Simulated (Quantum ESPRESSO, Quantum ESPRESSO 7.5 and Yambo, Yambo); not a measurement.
## A GW chain in Yambo: Bi2SO2 (Pnnm)

Wanted: ground state, empty states, screening and self-energy for Bi2SO2 (Pnnm).

Method: PBEsol and many-body steps on it, plane waves, in Quantum ESPRESSO 7.5 and Yambo 5.3.0.

Most raw output is cut from this account.

## Step 1: Starting point

The structure is orthorhombic, space group Pnnm (No. 58). The conventional cell has a = 3.877 Å, b = 11.964 Å, c = 3.843 Å, α = 90.00°, β = 90.00°, γ = 90.00°. Bi has 4 O at 2.24 to 2.38 Å and 2 S at 3.05 Å nearest. S has 4 Bi at 3.05 Å nearest. Nearest to O lie 4 Bi at 2.24 to 2.38 Å. Farther neighbours and most contacts between anions are not listed.

The cell and positions are those that the Materials Project relaxed with its own functionals (PBE, PBE+U or r2SCAN), kept fixed. Spin-orbit coupling is left out unless a step names it.

## Step 2: Ground state

This step: Quantum ESPRESSO 7.5; DFT, PBEsol, plane waves, norm-conserving pseudopotentials.

The ground-state density comes first.

pw.in

```
&control
  calculation = 'scf'
  prefix = 'x'
  outdir = 'o'
  pseudo_dir = 'pseudo'
/
&system
  ibrav = 0
  nat = 10
  ntyp = 3
  ecutwfc = 76.0
  nbnd = 73
  force_symmorphic = .true.
/
&electrons
  conv_thr = 1e-10
  electron_maxstep = 80
  mixing_beta = 0.5
/
ATOMIC_SPECIES
  Bi 208.98 Bi.upf
  S 32.06 S.upf
  O 15.999 O.upf
CELL_PARAMETERS angstrom
  3.8772959500 0.0000000000 0.0000000000
  0.0000000000 11.9636884400 0.0000000000
  0.0000000000 0.0000000000 3.8426028900
ATOMIC_POSITIONS crystal
  Bi 0.4193374000 0.8561208300 0.5000000000
  Bi 0.5806626000 0.1438791700 0.5000000000
  Bi 0.9193374000 0.6438791700 0.0000000000
  Bi 0.0806626000 0.3561208300 0.0000000000
  S 0.0000000000 0.0000000000 0.0000000000
  S 0.5000000000 0.5000000000 0.5000000000
  O 0.4409972500 0.7491085300 0.0000000000
  O 0.5590027500 0.2508914700 0.0000000000
  O 0.9409972500 0.7508914700 0.5000000000
  O 0.0590027500 0.2491085300 0.5000000000
K_POINTS automatic
  6 2 6 0 0 0
```

Command:

```bash
OMP_NUM_THREADS=1 mpirun -n 4 pw.x -nk 4 -in pw.in > pw.out
```

The job ended after 3.7 min (4 MPI ranks of Arm Neoverse V1, shared host; peak memory 1.3 GiB).

Numbers from this step:

- total energy: -27652.2915 eV
- gap: 0.7956 eV
- k of the valence top: -0.5, -0.5, 0
- k of the conduction bottom: 0, 0, 0
- least direct gap: 1.142 eV

The gap is indirect, with the least direct gap 0.35 eV higher.

## Step 3: Bands along the symmetry lines

The cheap functional maps the bands first; the places of the edges decide which points the dearer methods must see.

pw.in

```
&control
  calculation = 'bands'
  prefix = 'x'
  outdir = 'o'
  pseudo_dir = 'pseudo'
/
&system
  ibrav = 0
  nat = 10
  ntyp = 3
  ecutwfc = 76.0
  nbnd = 70
  force_symmorphic = .true.
/
&electrons
  conv_thr = 1e-9
  electron_maxstep = 80
  diago_full_acc = .true.
  diago_thr_init = 5e-6
/
ATOMIC_SPECIES
  Bi 208.98 Bi.upf
  S 32.06 S.upf
  O 15.999 O.upf
CELL_PARAMETERS angstrom
  3.8772959500 0.0000000000 0.0000000000
  0.0000000000 11.9636884400 0.0000000000
  0.0000000000 0.0000000000 3.8426028900
ATOMIC_POSITIONS crystal
  Bi 0.4193374000 0.8561208300 0.5000000000
  Bi 0.5806626000 0.1438791700 0.5000000000
  Bi 0.9193374000 0.6438791700 0.0000000000
  Bi 0.0806626000 0.3561208300 0.0000000000
  S 0.0000000000 0.0000000000 0.0000000000
  S 0.5000000000 0.5000000000 0.5000000000
  O 0.4409972500 0.7491085300 0.0000000000
  O 0.5590027500 0.2508914700 0.0000000000
  O 0.9409972500 0.7508914700 0.5000000000
  O 0.0590027500 0.2491085300 0.5000000000
K_POINTS crystal
  100
  0.00000000 0.00000000 0.00000000 1
  0.06250000 0.00000000 0.00000000 1
  0.12500000 0.00000000 0.00000000 1
  0.18750000 0.00000000 0.00000000 1
  0.25000000 0.00000000 0.00000000 1
  0.31250000 0.00000000 0.00000000 1
  0.37500000 0.00000000 0.00000000 1
  0.43750000 0.00000000 0.00000000 1
  0.50000000 0.00000000 0.00000000 1
  0.50000000 0.06250000 0.00000000 1
  0.50000000 0.12500000 0.00000000 1
  0.50000000 0.18750000 0.00000000 1
  0.50000000 0.25000000 0.00000000 1
  0.50000000 0.31250000 0.00000000 1
  0.50000000 0.37500000 0.00000000 1
  0.50000000 0.43750000 0.00000000 1
  0.50000000 0.50000000 0.00000000 1
  0.43750000 0.50000000 0.00000000 1
  0.37500000 0.50000000 0.00000000 1
  0.31250000 0.50000000 0.00000000 1
  0.25000000 0.50000000 0.00000000 1
  0.18750000 0.50000000 0.00000000 1
  0.12500000 0.50000000 0.00000000 1
  0.06250000 0.50000000 0.00000000 1
  0.00000000 0.50000000 0.00000000 1
  0.00000000 0.43750000 0.00000000 1
  0.00000000 0.37500000 0.00000000 1
  0.00000000 0.31250000 0.00000000 1
  0.00000000 0.25000000 0.00000000 1
  0.00000000 0.18750000 0.00000000 1
  0.00000000 0.12500000 0.00000000 1
  0.00000000 0.06250000 0.00000000 1
  0.00000000 0.00000000 0.00000000 1
  0.00000000 0.00000000 0.06250000 1
  0.00000000 0.00000000 0.12500000 1
  0.00000000 0.00000000 0.18750000 1
  0.00000000 0.00000000 0.25000000 1
  0.00000000 0.00000000 0.31250000 1
  0.00000000 0.00000000 0.37500000 1
  0.00000000 0.00000000 0.43750000 1
  0.00000000 0.00000000 0.50000000 1
  0.06250000 0.00000000 0.50000000 1
  0.12500000 0.00000000 0.50000000 1
  0.18750000 0.00000000 0.50000000 1
  0.25000000 0.00000000 0.50000000 1
  0.31250000 0.00000000 0.50000000 1
  0.37500000 0.00000000 0.50000000 1
  0.43750000 0.00000000 0.50000000 1
  0.50000000 0.00000000 0.50000000 1
  0.50000000 0.06250000 0.50000000 1
  0.50000000 0.12500000 0.50000000 1
  0.50000000 0.18750000 0.50000000 1
  0.50000000 0.25000000 0.50000000 1
  0.50000000 0.31250000 0.50000000 1
  0.50000000 0.37500000 0.50000000 1
  0.50000000 0.43750000 0.50000000 1
  0.50000000 0.50000000 0.50000000 1
  0.43750000 0.50000000 0.50000000 1
  0.37500000 0.50000000 0.50000000 1
  0.31250000 0.50000000 0.50000000 1
  0.25000000 0.50000000 0.50000000 1
  0.18750000 0.50000000 0.50000000 1
  0.12500000 0.50000000 0.50000000 1
  0.06250000 0.50000000 0.50000000 1
  0.00000000 0.50000000 0.50000000 1
  0.00000000 0.43750000 0.50000000 1
  0.00000000 0.37500000 0.50000000 1
  0.00000000 0.31250000 0.50000000 1
  0.00000000 0.25000000 0.50000000 1
  0.00000000 0.18750000 0.50000000 1
  0.00000000 0.12500000 0.50000000 1
  0.00000000 0.06250000 0.50000000 1
  0.00000000 0.00000000 0.50000000 1
  0.50000000 0.00000000 0.00000000 1
  0.50000000 0.00000000 0.06250000 1
  0.50000000 0.00000000 0.12500000 1
  0.50000000 0.00000000 0.18750000 1
  0.50000000 0.00000000 0.25000000 1
  0.50000000 0.00000000 0.31250000 1
  0.50000000 0.00000000 0.37500000 1
  0.50000000 0.00000000 0.43750000 1
  0.50000000 0.00000000 0.50000000 1
  0.00000000 0.50000000 0.00000000 1
  0.00000000 0.50000000 0.06250000 1
  0.00000000 0.50000000 0.12500000 1
  0.00000000 0.50000000 0.18750000 1
  0.00000000 0.50000000 0.25000000 1
  0.00000000 0.50000000 0.31250000 1
  0.00000000 0.50000000 0.37500000 1
  0.00000000 0.50000000 0.43750000 1
  0.00000000 0.50000000 0.50000000 1
  0.50000000 0.50000000 0.00000000 1
  0.50000000 0.50000000 0.06250000 1
  0.50000000 0.50000000 0.12500000 1
  0.50000000 0.50000000 0.18750000 1
  0.50000000 0.50000000 0.25000000 1
  0.50000000 0.50000000 0.31250000 1
  0.50000000 0.50000000 0.37500000 1
  0.50000000 0.50000000 0.43750000 1
  0.50000000 0.50000000 0.50000000 1
```

The job ended after 2.3 min (4 MPI ranks; peak memory 0.75 GiB).

Numbers from this step:

- gap: 0.7956 eV
- k of the valence top: 0.5, 0.5, 0
- k of the conduction bottom: 0, 0, 0
- least direct gap: 1.142 eV

The gap is 0.796 eV, as in the run before at this level.

The electronic bands at the labelled points (eV, zero at the top of the highest filled band):

| point | band 61 | band 62 | band 63 | band 64 | band 65 | band 66 | band 67 | band 68 |
| --- | --- | --- | --- | --- | --- | --- | --- | --- |
| Γ | -0.92 | -0.60 | -0.42 | -0.35 | 0.80 | 1.47 | 3.30 | 3.39 |
| halfway | -0.65 | -0.53 | -0.40 | -0.32 | 2.71 | 2.82 | 3.52 | 3.71 |
| X | -0.21 | -0.21 | 0.00 | 0.00 | 2.81 | 2.81 | 3.93 | 3.93 |
| halfway | -0.21 | -0.21 | 0.00 | 0.00 | 2.82 | 2.82 | 3.92 | 3.92 |
| S | -0.21 | -0.21 | 0.00 | 0.00 | 2.84 | 2.84 | 3.92 | 3.92 |
| halfway | -0.54 | -0.54 | -0.37 | -0.37 | 2.81 | 2.81 | 3.40 | 3.40 |
| Y | -0.79 | -0.79 | -0.59 | -0.59 | 1.28 | 1.28 | 3.71 | 3.71 |
| halfway | -0.88 | -0.66 | -0.50 | -0.44 | 0.96 | 1.46 | 3.43 | 3.55 |
| Γ | -0.92 | -0.60 | -0.42 | -0.35 | 0.80 | 1.47 | 3.30 | 3.39 |
| halfway | -0.60 | -0.48 | -0.44 | -0.28 | 2.59 | 2.85 | 3.51 | 3.56 |
| Z | -0.08 | -0.08 | -0.07 | -0.07 | 2.83 | 2.83 | 3.91 | 3.91 |
| halfway | -1.11 | -1.11 | -0.94 | -0.94 | 2.98 | 2.98 | 3.08 | 3.08 |
| U | -1.51 | -1.51 | -0.76 | -0.76 | 1.31 | 1.31 | 3.68 | 3.68 |
| halfway | -1.52 | -1.52 | -0.82 | -0.82 | 1.61 | 1.61 | 3.20 | 3.20 |
| R | -1.52 | -1.52 | -0.89 | -0.89 | 2.29 | 2.29 | 2.37 | 2.37 |
| halfway | -1.31 | -1.31 | -0.68 | -0.68 | 2.68 | 2.68 | 3.25 | 3.25 |
| T | -0.14 | -0.14 | -0.02 | -0.02 | 2.86 | 2.86 | 3.91 | 3.91 |
| halfway | -0.12 | -0.12 | -0.04 | -0.04 | 2.84 | 2.84 | 3.91 | 3.91 |
| Z | -0.08 | -0.08 | -0.07 | -0.07 | 2.83 | 2.83 | 3.91 | 3.91 |
| jump to X | -0.21 | -0.21 | 0.00 | 0.00 | 2.81 | 2.81 | 3.93 | 3.93 |
| halfway | -1.20 | -1.20 | -1.04 | -1.04 | 3.07 | 3.07 | 3.10 | 3.10 |
| U | -1.51 | -1.51 | -0.76 | -0.76 | 1.31 | 1.31 | 3.68 | 3.68 |
| jump to Y | -0.79 | -0.79 | -0.59 | -0.59 | 1.28 | 1.28 | 3.71 | 3.71 |
| halfway | -0.54 | -0.54 | -0.33 | -0.33 | 2.76 | 2.76 | 3.35 | 3.35 |
| T | -0.14 | -0.14 | -0.02 | -0.02 | 2.86 | 2.86 | 3.91 | 3.91 |
| jump to S | -0.21 | -0.21 | 0.00 | 0.00 | 2.84 | 2.84 | 3.92 | 3.92 |

## Step 4: Empty states on the mesh, 4×1×4 mesh, 252 bands

The sums over transitions need many empty states on a uniform mesh; this step solves for them.

pw.in

```
&control
  calculation = 'nscf'
  prefix = 'x'
  outdir = 'o'
  pseudo_dir = 'pseudo'
/
&system
  ibrav = 0
  nat = 10
  ntyp = 3
  ecutwfc = 76.0
  nbnd = 252
  force_symmorphic = .true.
/
&electrons
  conv_thr = 1e-9
  electron_maxstep = 80
  diago_full_acc = .true.
  diago_thr_init = 5e-6
/
ATOMIC_SPECIES
  Bi 208.98 Bi.upf
  S 32.06 S.upf
  O 15.999 O.upf
CELL_PARAMETERS angstrom
  3.8772959500 0.0000000000 0.0000000000
  0.0000000000 11.9636884400 0.0000000000
  0.0000000000 0.0000000000 3.8426028900
ATOMIC_POSITIONS crystal
  Bi 0.4193374000 0.8561208300 0.5000000000
  Bi 0.5806626000 0.1438791700 0.5000000000
  Bi 0.9193374000 0.6438791700 0.0000000000
  Bi 0.0806626000 0.3561208300 0.0000000000
  S 0.0000000000 0.0000000000 0.0000000000
  S 0.5000000000 0.5000000000 0.5000000000
  O 0.4409972500 0.7491085300 0.0000000000
  O 0.5590027500 0.2508914700 0.0000000000
  O 0.9409972500 0.7508914700 0.5000000000
  O 0.0590027500 0.2491085300 0.5000000000
K_POINTS automatic
  4 1 4 0 0 0
```

Run time: 2.3 min. Hardware: 4 MPI ranks; peak memory 1.5 GiB; 9.1 min of CPU time.

This step gave:

* gap: 0.7985 eV
* k of the valence top: -0.5, 0, 0
* k of the conduction bottom: 0, 0, 0
* least direct gap: 1.142 eV
* k points computed: 9
* lowest point of the top converged band, above the valence top: 50.2253 eV

On this mesh the gap is 0.798 eV.

## Step 5: Conversion and set-up

This step: Yambo 5.3.0; conversion and set-up on PBEsol, plane waves, norm-conserving pseudopotentials.

The states are converted to the many-body program's format and the q mesh is built.

Command:

```bash
(cd o/x.save; p2y > p2y.log; mv SAVE ../..); yambo > setup.log
```

## Step 6: Screening and self-energy, 4×1×4 mesh, 252 bands, screening to 115.6 eV

Now the one-shot GW correction: screening in the RPA, then the self-energy of the levels asked for.

This step: G0W0 on PBEsol, plane waves, norm-conserving pseudopotentials.

gw1.in

```
HF_and_locXC
gw0
dyson
ppa
em1d
rim_cut
RandQpts= 1000000
RandGvec= 1 RL
EXXRLvcs= 76 Ry
VXCRLvcs= 304 Ry
Chimod= "HARTREE"
% BndsRnXp
 1 | 252 |
%
NGsBlkXp= 8.5 Ry
% LongDrXp
 1 | 1 | 1 |
%
% GbndRnge
 1 | 252 |
%
DysSolver= "n"
ExtendOut
PPAPntXp= 27.21138 eV
% QPkrange
 1 | 9 | 53 | 68 |
%
```

Command:

```bash
OMP_NUM_THREADS=1 mpirun -n 4 yambo -F gw1.in -J gw1 -C gw1 > gw1.log
```

Numbers from this step:

- G0W0 gap on the mesh: 1.342 eV
- starting gap on the mesh: 0.7985 eV
- k of the valence top: -0.5, 0, 0
- k of the conduction bottom: 0, 0, 0
- least direct G0W0 gap on the computed points: 2.024 eV
- Z at the valence top: 0.7868
- Z at the conduction bottom: 0.8213

The gap on the mesh goes from 0.80 eV to 1.34 eV, a correction of +0.54 eV.

Limits: finite bands, cutoff and mesh; model gap, bands may invert with spin-orbit coupling; no spin-orbit coupling; coarse k mesh. v1 is the top filled band, c1 the lowest empty one. Levels before and after the correction, in eV, zero at the valence-band top of each column:

|  | conduction bottom | valence top |
| --- | --- | --- |
| Kohn-Sham | 0.80 | 0.00 |
| G0W0 | 1.34 | 0.00 |

|  | level | energy (eV) |
| --- | --- | --- |
| Kohn-Sham | Γ v3 | -0.594 |
| Kohn-Sham | Γ v2 | -0.416 |
| Kohn-Sham | Γ v1 | -0.344 |
| Kohn-Sham | Γ c1 | 0.798 |
| Kohn-Sham | Γ c2 | 1.476 |
| Kohn-Sham | Γ c3 | 3.306 |
| Kohn-Sham | (-0.5 0 0) v3 | -0.210 |
| Kohn-Sham | (-0.5 0 0) v2-v1 | 0.000 |
| Kohn-Sham | (-0.5 0 0) c1-c2 | 2.813 |
| Kohn-Sham | (-0.5 0 0) c3 | 3.933 |
| G0W0 | Γ v3 | -0.951 |
| G0W0 | Γ v2 | -0.723 |
| G0W0 | Γ v1 | -0.682 |
| G0W0 | Γ c1 | 1.342 |
| G0W0 | Γ c2 | 2.190 |
| G0W0 | Γ c3 | 4.019 |
| G0W0 | (-0.5 0 0) v3 | -0.605 |
| G0W0 | (-0.5 0 0) v2-v1 | 0.000 |
| G0W0 | (-0.5 0 0) c1-c2 | 3.478 |
| G0W0 | (-0.5 0 0) c3 | 4.699 |

## Step 7: Where the time went

Times are wall times on the hardware named with each run, good to a factor of about two.

| step | time | memory (GiB) |
| --- | --- | --- |
| ground state | 3.7 min | 1.3 |
| bands along the symmetry lines | 2.3 min | 0.75 |
| empty states on the mesh | 2.3 min | 1.5 |

## Step 8: What came out

```yaml
pbesol_gap: 0.80 eV, indirect
g0w0_gap_on_the_mesh: 1.34 eV
gw_settings: 4×1×4 mesh, 252 bands, screening to 115.6 eV, Godby-Needs plasmon pole
known_limits: not at the basis limit; no spin-orbit coupling; coarse k mesh
```

In words: G0W0 moves the gap on the mesh from 0.80 eV to 1.34 eV (+0.54 eV), with Z of 0.79 and 0.82 at the edges. The dearest step here is «screening and self-energy». Bands and cutoff are finite, so the gap is not at the basis limit. The miss can reach some tenths of an eV and take either sign; the mesh is an error of its own. The 4×1×4 mesh is coarse for this cell, which bears on the long-range parts of exchange and screening. Where an edge is built on 6p states of lead, bismuth or thallium, scalar-relativistic gaps usually stand too wide, by a few tenths to over one eV. The many-body steps are scalar-relativistic: spin-orbit coupling is not in them.

[Paths, hosts, dates, memory and timing lines, banners, echoed tables and standing remarks are left out of the program output.]

[Logs are printed without paths, hosts, clocks, repeated set-up lines and the standing remarks that a program may print on its own settings, such as how far it seeks lower states.]

[Runs of the session that timed out or met a known fault of the program may be left out.]

[Hosts, paths, dates, database ids (printed as entryN), source tags and the programs' standing remarks are cut or masked in the printed files.]
